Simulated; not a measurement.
# The substitutional impurity Be_Zn in ZnO (P6_3mc) at charge 0

Aim: the structure, spin and electronic states of Be_Zn in ZnO (P6_3mc) with charge 0. The model is a cell of 72 host atoms with 1 Zn taken out and 1 Be put in.

Main program and level: unnamed code; plane-wave PAW DFT, PBE; relaxation and single points of a defect supercell.

## (1) The starting structure

The cell holds 72 atoms: 35 Zn, 36 O and 1 Be. Cell: a = 9.840 Å, b = 9.840 Å, c = 10.588 Å, α = 90.0°, β = 90.0°, γ = 120.0°. It derives from ZnO (space group P6_3mc). Nearest the centre at fractional (0.444, 0.556, 0.001): Be34 at 0.00 Å, O16 at 2.00 Å, O48 at 2.00 Å, O40 at 2.00 Å, O35 at 2.01 Å, Zn13 at 3.25 Å, Zn45 at 3.25 Å, Zn9 at 3.25 Å.

Coordinates:

```xyz
72
Lattice="9.8399 0.0000 0.0000 -4.9199 8.5216 0.0000 0.0000 0.0000 10.5879" Properties=species:S:1:pos:R:3 pbc="T T T"
Zn    1.6400    0.9468    2.6547
Zn    0.0000    1.8937    0.0077
O     0.0000    1.8937    2.0146
O     1.6400    0.9468    4.6616
Zn    1.6400    0.9468    7.9487
Zn    0.0000    1.8937    5.3017
O     0.0000    1.8937    7.3085
O     1.6400    0.9468    9.9555
Zn    0.0000    3.7874    2.6547
Zn   -1.6400    4.7342    0.0077
O    -1.6400    4.7342    2.0146
O     0.0000    3.7874    4.6616
Zn    0.0000    3.7874    7.9487
Zn   -1.6400    4.7342    5.3017
O    -1.6400    4.7342    7.3085
O     0.0000    3.7874    9.9555
Zn   -1.6400    6.6279    2.6547
Zn   -3.2800    7.5747    0.0077
O    -3.2800    7.5747    2.0146
O    -1.6400    6.6279    4.6616
Zn   -1.6400    6.6279    7.9487
Zn   -3.2800    7.5747    5.3017
O    -3.2800    7.5747    7.3085
O    -1.6400    6.6279    9.9555
Zn    4.9199    0.9468    2.6547
Zn    3.2800    1.8937    0.0077
O     3.2800    1.8937    2.0146
O     4.9199    0.9468    4.6616
Zn    4.9199    0.9468    7.9487
Zn    3.2800    1.8937    5.3017
O     3.2800    1.8937    7.3085
O     4.9199    0.9468    9.9555
Zn    3.2800    3.7874    2.6547
Be    1.6400    4.7342    0.0077
O     1.6400    4.7342    2.0146
O     3.2800    3.7874    4.6616
Zn    3.2800    3.7874    7.9487
Zn    1.6400    4.7342    5.3017
O     1.6400    4.7342    7.3085
O     3.2800    3.7874    9.9555
Zn    1.6400    6.6279    2.6547
Zn    0.0000    7.5747    0.0077
O     0.0000    7.5747    2.0146
O     1.6400    6.6279    4.6616
Zn    1.6400    6.6279    7.9487
Zn    0.0000    7.5747    5.3017
O     0.0000    7.5747    7.3085
O     1.6400    6.6279    9.9555
Zn    8.1999    0.9468    2.6547
Zn    6.5599    1.8937    0.0077
O     6.5599    1.8937    2.0146
O     8.1999    0.9468    4.6616
Zn    8.1999    0.9468    7.9487
Zn    6.5599    1.8937    5.3017
O     6.5599    1.8937    7.3085
O     8.1999    0.9468    9.9555
Zn    6.5599    3.7874    2.6547
Zn    4.9199    4.7342    0.0077
O     4.9199    4.7342    2.0146
O     6.5599    3.7874    4.6616
Zn    6.5599    3.7874    7.9487
Zn    4.9199    4.7342    5.3017
O     4.9199    4.7342    7.3085
O     6.5599    3.7874    9.9555
Zn    4.9199    6.6279    2.6547
Zn    3.2800    7.5747    0.0077
O     3.2800    7.5747    2.0146
O     4.9199    6.6279    4.6616
Zn    4.9199    6.6279    7.9487
Zn    3.2800    7.5747    5.3017
O     3.2800    7.5747    7.3085
O     4.9199    6.6279    9.9555
```

The host's dielectric constants go in as inputs: (5.21, 5.21, 5.27) for the electrons alone, (10.46, 10.46, 11.47) with the ions, from a response run on this crystal (DFPT, PBE) at that run's own cell.

The cell's shortest repeat is 9.8 Å.

## (2) Relaxation, PBE

Each atom starts 0.03 Å or so off its site in a random direction: a symmetric start keeps its symmetry, and would miss off-centre moves and Jahn–Teller distortions. Forces are taken at the zone centre alone.

Contents of q0.relax_smeared/input.yaml:

```yaml
crystal:
  lattice:
    - [3.27996292, 0.0, 0.0]
    - [-1.63998146, 2.84053121, 0.0]
    - [0.0, 0.0, 5.29396839]
  atoms:
    - { symbol: Zn, position: [0.66666667, 0.33333333, 0.50145862] }
    - { symbol: Zn, position: [0.33333333, 0.66666667, 0.00145862] }
    - { symbol: O, position: [0.33333333, 0.66666667, 0.38054138] }
    - { symbol: O, position: [0.66666667, 0.33333333, 0.88054138] }
  supercell: [3, 3, 2]
  defects: [{ substitution: { at: 33, symbol: Be } }]
basis:
  ecutwfc: 420
  xc_grid: 2
hamiltonian:
  xc: pbe
  pseudopotentials: { kind: paw, paw: { folder: soft_1 } }
kpoints:
  mp_grid: { grid: [1, 1, 1] }
scf:
  occupations: { method: fermi_dirac, width: 0.01 }
  max_iter: 80
output:
  forces: true
  charged_corrections:
    epsilon: [5.21, 5.21, 5.27]
    static_epsilon: [10.46, 10.46, 11.47]
relax:
  f_tol: 0.008
  max_steps: 80
  random_displacement: { amplitude: 0.03, seed: 5 }
checkpoint:
  write: "../q0.relax_smeared.run"
  compress: false
  write_wavefunctions: true
  write_every: 100000
```

The run is started by

```
dft run input.yaml --threads 4 --pin off --max-ram 7536MiB --backend cpu --events-out ev --progress --plain --runs-dir out
```

Numbers of over 12 decimals in the logs are rounded to 6 here.

The log of the run:

```text
[... repeated set-up lines and file paths are left out, and long positions are rounded to six places ...]
Engine: dft, aarch64-unknown-linux-gnu
Pseudopotentials: kind: paw
Pseudopotential: Zn, paw, valence charge 12, recommended cutoff 420 eV (normal), soft_1/Zn.paw
Pseudopotential: O, paw, valence charge 6, recommended cutoff 420 eV (normal), soft_1/O.paw
Pseudopotential: Be, paw, valence charge 2, recommended cutoff 420 eV (normal), soft_1/Be.paw
Functional definition: PBE
  parameter kappa = 0.804
  parameter beta = 0.066725
  exchange = pbe_x(kappa = kappa, mu = beta*pi^2/3)
  correlation = pbe_c(beta = beta)
Crystal: 72 atoms, lattice volume = 887.815 Å³
Basis set: ecut = 420 eV, 17399 PW (Γ), exchange–correlation on 144×144×144 points (8 copies of the dense FFT grid, shifted against one another)
Bands: 391, of which v1, the nominal top of the filled ones, is band 319 counted from 1 (318 counted from 0)
Symmetry: 1 space group operations
k-points: 1
Non-local potential: Zn, projectors of the file, l = 0: 2, l = 1: 2, l = 2: 3, l = 3: 1
Non-local potential: O, projectors of the file, l = 0: 2, l = 1: 2, l = 2: 1
Non-local potential: Be, projectors of the file, l = 0: 2, l = 1: 2, l = 2: 1
PAW form: soft (Blöchl's): semilocal exchange-correlation on the pseudo side does not see the compensation charge
PAW one-centre angular grid: Zn, 590 points (default); XC on 64 Gauss nodes
PAW one-centre angular grid: O, 110 points (default); XC on 64 Gauss nodes
PAW one-centre angular grid: Be, 110 points (default); XC on 64 Gauss nodes
Initial density: superposition of atomic densities (chi_scale 0.1, normalization cell, long waves kept (reshape's long-wave potential 0.29 eV rms))
Initial wavefunctions: pseudopotential atomic-orbital guess
Functional: x = pbe(κ = 0.804, μ = 0.219515), c = pbe(β = 0.066725)
SCF iter   1: F=—  HF=-136716.273731 eV  |F-HF|=—  |Δ(HF+E_count)|=         —  Δρ=1.09e-1  dr2=5.81e1  ethr=3.10e-3  ⟨swp⟩=6.0  Hψ=1554  notcnv=0  defer=50
preconditioner: auto → Resta (q_TF=auto, 2.582 Å⁻¹)  ε∞=6.4  [insulator: Δε(μ)=1.027 eV  Ē_g=13.578 eV  σ=0.010 eV  W_gap=1.00  n_scr=242 (ndim 8)  ℏωp=31.5 eV  f_vac=0.001  D(μ)=0.00/eV (n_scr^D=0)  ε∞_Penn≈6.4]
SCF iter   2: F=—  HF=-136700.472097 eV  |F-HF|=—  |Δ(HF+E_count)|=    1.58e1  Δρ=2.38e-2  dr2=4.90e0  ethr=3.10e-3  ⟨swp⟩=3.0  Hψ=743  notcnv=0  defer=63
SCF iter   3: F=—  HF=-136698.467288 eV  |F-HF|=—  |Δ(HF+E_count)|=    2.00e0  Δρ=1.80e-2  dr2=2.94e0  ethr=7.68e-4  ⟨swp⟩=2.0  Hψ=742  notcnv=0  defer=63
SCF iter   4: F=—  HF=-136698.304243 eV  |F-HF|=—  |Δ(HF+E_count)|=   1.63e-1  Δρ=7.80e-3  dr2=3.79e-1  ethr=4.60e-4  ⟨swp⟩=3.0  Hψ=628  notcnv=0  defer=63
SCF iter   5: F=—  HF=-136698.453799 eV  |F-HF|=—  |Δ(HF+E_count)|=   1.50e-1  Δρ=2.04e-3  dr2=4.75e-2  ethr=5.94e-5  ⟨swp⟩=3.0  Hψ=744  notcnv=0  defer=63
SCF iter   6: F=—  HF=-136698.457539 eV  |F-HF|=—  |Δ(HF+E_count)|=   3.74e-3  Δρ=9.58e-4  dr2=6.44e-3  ethr=7.45e-6  ⟨swp⟩=3.0  Hψ=639  notcnv=0  defer=63
SCF iter   7: F=—  HF=-136698.461826 eV  |F-HF|=—  |Δ(HF+E_count)|=   4.29e-3  Δρ=7.61e-4  dr2=2.80e-3  ethr=1.01e-6  ⟨swp⟩=2.0  Hψ=620  notcnv=0  defer=63
SCF iter   8: F=—  HF=-136698.460721 eV  |F-HF|=—  |Δ(HF+E_count)|=   1.11e-3  Δρ=2.10e-4  dr2=2.76e-4  ethr=4.39e-7  ⟨swp⟩=2.0  Hψ=611  notcnv=0  defer=63
SCF iter   9: F=—  HF=-136698.461907 eV  |F-HF|=—  |Δ(HF+E_count)|=   1.19e-3  Δρ=4.24e-5  dr2=2.19e-5  ethr=4.33e-8  ⟨swp⟩=2.0  Hψ=609  notcnv=0  defer=63
SCF iter  10: F=-136698.461910 eV  HF=-136698.461910 eV  |F-HF|=1.46e-7  |Δ(HF+E_count)|=   2.95e-6  Δρ=1.05e-5  dr2=1.36e-6  ethr=2.51e-10  ⟨swp⟩=3.0  Hψ=1346  notcnv=0
SCF 1 converged in 10 iterations: F = -136698.461910 eV  dr2 = 1.36e-6
  greatest PAW one-centre occupation: 0.988 electrons in one spin orbital (limit 2), on the Zn atom at site 8 (counted from 0), in its partial waves of l = 2
relax step   1: F+E_penalty+E_count = -136698.46190981 eV  Δ(F+E_penalty+E_count) = +0.000e0 eV  max|allowed force component| = 2.174e0 eV/Å  Δτ_max = 0.0000 Å  (10 SCF iters, dr2 threshold 1.60e-6 eV, accepted)
[... the SCF cycles and remarks between the steps are left out from here to the last step ...]
relax step   2: F+E_penalty+E_count = -136699.73103237 eV  Δ(F+E_penalty+E_count) = -1.269e0 eV  max|allowed force component| = 1.289e0 eV/Å  Δτ_max = 0.1804 Å  (6 SCF iters, dr2 threshold 1.00e-4 eV, accepted)
relax step   3: F+E_penalty+E_count = -136699.90831766 eV  Δ(F+E_penalty+E_count) = -1.773e-1 eV  max|allowed force component| = 1.258e0 eV/Å  Δτ_max = 0.0425 Å  (5 SCF iters, dr2 threshold 1.00e-4 eV, accepted)
relax step   4: F+E_penalty+E_count = -136700.19011852 eV  Δ(F+E_penalty+E_count) = -2.818e-1 eV  max|allowed force component| = 4.000e-1 eV/Å  Δτ_max = 0.1215 Å  (6 SCF iters, dr2 threshold 1.00e-4 eV, accepted)
relax step   5: F+E_penalty+E_count = -136700.20481089 eV  Δ(F+E_penalty+E_count) = -1.469e-2 eV  max|allowed force component| = 5.486e-2 eV/Å  Δτ_max = 0.0479 Å  (6 SCF iters, dr2 threshold 1.62e-5 eV, accepted)
relax step   6: F+E_penalty+E_count = -136700.20616973 eV  Δ(F+E_penalty+E_count) = -1.359e-3 eV  max|allowed force component| = 7.850e-3 eV/Å  Δτ_max = 0.0059 Å  (7 SCF iters, dr2 threshold 1.88e-7 eV, accepted)
iter 1 solved again at ethr=2.00e-11 eV; its pass at ethr=3.10e-3 eV (dr2=1.28e-7 eV) is discarded
SCF iter   1: F=—  HF=-136700.205610 eV  |F-HF|=—  |Δ(HF+E_count)|=         —  Δρ=6.50e-6  dr2=1.40e-7  ethr=2.00e-11  ⟨swp⟩=2.0  Hψ=1403  notcnv=0  defer=63
SCF iter   2: F=—  HF=-136700.206170 eV  |F-HF|=—  |Δ(HF+E_count)|=   5.60e-4  Δρ=2.91e-6  dr2=4.41e-8  ethr=1.00e-11  ⟨swp⟩=2.0  Hψ=1643  notcnv=0
SCF iter   3: F=-136700.206170 eV  HF=-136700.206170 eV  |F-HF|=5.53e-10  |Δ(HF+E_count)|=  1.75e-10  Δρ=1.65e-6  dr2=1.75e-8  ethr=6.91e-12  ⟨swp⟩=2.0  Hψ=1016  notcnv=0
SCF 7 converged in 3 iterations: F = -136700.206170 eV  dr2 = 1.75e-8
relax step   7: F+E_penalty+E_count = -136700.20616974 eV  Δ(F+E_penalty+E_count) = -9.837e-9 eV  max|allowed force component| = 7.849e-3 eV/Å  Δτ_max = 0.0000 Å  (3 SCF iters, accepted)
NSCF: frozen V_eff on 1 k-points
the band table was solved once a step of the walk had ended and its energy, with any forces and stress, was formed, with the checks that follow a solve (1368 applications of the Hamiltonian). They found nothing against the state; [...]
SCF converged after 3 iterations
Free energy (F): -136700.206170 eV
Harris-Foulkes:  -136700.206170 eV  (|F-HF|=5.53e-10)
Internal energy: -136700.206170 eV  (E = F + TS)
E sigma→0 (E₀):  -136700.206170 eV
Fermi energy:    6.914406 eV
--- Per-component energies (eV) ---
  E_band       = 791.689424
  E_kinetic    = 11171.673471
  E_local      = -79457.827930  (includes V_loc(G=0)·N_el)
  E_nonlocal   = 30786.223541
  E_hartree    = 29870.006773
  E_xc         = -5297.878876
  E_vxc        = -5036.643382  (∫ρ·V_xc dr)
  E_paw        = -72432.608053  (= ΣΔE_a)
  E_vpaw       = -16411.763951  (= ΣTr[D̂ρ^β])
  E_aug_tail   = 0.017908  (compensation charges beyond the density's cutoff)
  E_ewald      = -51339.813003
  E_smearing   = -0.000000  (= −TS)
  E_closure    = 0.000000  (closes the sum)
  Σ components = -136700.206170   (vs F -136700.206170, Δ=0.00e0)
--- Forces (eV/Å), atoms counted from 1 ---
  atom   1  Zn    -0.00015973    -0.00032064    -0.00216630
  atom   2  Zn    -0.00054638     0.00566082     0.00106158
  [... 6 atoms left out ...]
  atom   9  Zn     0.00417938     0.00220900    -0.00343314
  [... 3 atoms left out ...]
  atom  13  Zn     0.00426625     0.00217219     0.00123170
  [... 2 atoms left out ...]
  atom  16  O     -0.00784911    -0.00358440     0.00151104
  [... 17 atoms left out ...]
  atom  34  Be    -0.00018522    -0.00145915    -0.00768930
  atom  35  O      0.00042220     0.00048151     0.00422587
  [... 1 atom left out ...]
  atom  37  Zn    -0.00432708     0.00256460     0.00120161
  [... 2 atoms left out ...]
  atom  40  O      0.00738232    -0.00261644     0.00155730
  atom  41  Zn     0.00004411    -0.00565666    -0.00415595
  [... 3 atoms left out ...]
  atom  45  Zn    -0.00005482    -0.00399467     0.00166643
  [... 2 atoms left out ...]
  atom  48  O      0.00027199     0.00626552     0.00161195
  [... 24 atoms left out ...]
  max |Σ_I F_I| component: 4.36e-4 eV/Å
--- Band table (eV) ---
  k-point 0: bands = ["-11.2016", "-10.8912", "-10.8584", "-10.7876", [... 383 left out ...] "15.3768", "15.3768", "15.6509", "15.6512"]
--- Relaxed structure (7 steps of the walk, 7 accepted, 0 SCFs on fresh bases) ---
  F+E_penalty+E_count = -136700.20616974 eV   max|allowed force component| = 7.849e-3 eV/Å
  atoms:
    - { symbol: Zn, position: [0.222343, 0.111334, 0.251149] }
    - { symbol: Zn, position: [0.116896, 0.227779, -8.052140647757734e-5] }
    [... 6 atoms left out ...]
    - { symbol: Zn, position: [0.227741, 0.447133, 0.243202] }
    [... 3 atoms left out ...]
    - { symbol: Zn, position: [0.227669, 0.447093, 0.757927] }
    [... 2 atoms left out ...]
    - { symbol: O, position: [0.251390, 0.458960, 0.949108] }
    [... 17 atoms left out ...]
    - { symbol: Be, position: [0.444437, 0.555508, 0.002044] }
    - { symbol: O, position: [0.444423, 0.555475, 0.163255] }
    [... 1 atom left out ...]
    - { symbol: Zn, position: [0.552773, 0.447086, 0.757921] }
    [... 2 atoms left out ...]
    - { symbol: O, position: [0.540927, 0.458947, 0.949103] }
    - { symbol: Zn, position: [0.552766, 0.772163, 0.243225] }
    [... 3 atoms left out ...]
    - { symbol: Zn, position: [0.552769, 0.772181, 0.757919] }
    [... 2 atoms left out ...]
    - { symbol: O, position: [0.540948, 0.748544, 0.949110] }
    [... 24 atoms left out ...]
```

Wall time 50 s (4 threads of Arm Neoverse V2, shared host); peak memory 1.4 GiB.

The steps of the relaxation:

```csv
step,energy less that of the first step (eV),largest force component (eV/Å)
1,0.0000,2.1740
2,-1.2691,1.2892
3,-1.4464,1.2583
4,-1.7282,0.4000
5,-1.7429,0.0549
6,-1.7443,0.0078
7,-1.7443,0.0078
```

The atoms that moved most (Å, from the sites as typed, ahead of the random displacement, the mean shift of all atoms taken out):

| atom | dx | dy | dz | length |
| --- | --- | --- | --- | --- |
| O35 | 0.000 | 0.000 | -0.282 | 0.282 |
| O16 | 0.215 | 0.124 | 0.097 | 0.267 |
| O40 | -0.215 | 0.124 | 0.097 | 0.267 |
| O48 | 0.000 | -0.248 | 0.097 | 0.267 |
| Zn45 | 0.000 | -0.047 | 0.080 | 0.093 |
| Zn13 | 0.040 | 0.023 | 0.080 | 0.093 |
| Zn37 | -0.040 | 0.023 | 0.080 | 0.093 |
| Zn9 | 0.041 | 0.024 | -0.076 | 0.089 |

The largest force component ends at 0.0078 eV/Å, within the tolerance of 0.008 eV/Å. The energy fell by 1.74 eV, counted from the randomly displaced start.

Neighbours of Be34 at the end:

| atom | distance (Å) |
| --- | --- |
| O35 | 1.707 |
| O48 | 1.738 |
| O16 | 1.738 |
| O40 | 1.738 |
| Zn41 | 3.151 |
| Zn9 | 3.151 |
| Zn33 | 3.151 |
| Zn45 | 3.177 |
| Zn13 | 3.177 |
| Zn37 | 3.177 |
| Zn66 | 3.224 |
| Zn42 | 3.224 |
| Zn58 | 3.224 |
| Zn26 | 3.224 |
| Zn10 | 3.224 |
| Zn2 | 3.224 |

(Continued in part 2 of 2.)

[Logs are printed without paths, hosts, clocks, repeated set-up lines and the standing remarks that a program may print on its own settings, such as how far it seeks lower states.]

[Hosts, paths, dates, database ids (printed as entryN), source tags and the programs' standing remarks are cut or masked in the printed files.]

[A defect's name tells the site on which it was built; relaxed atoms can leave that site.]

[For some hosts the program warned that the k-mesh of the response run may be too coarse for force constants and the static dielectric constant; such warnings are not shown here.]
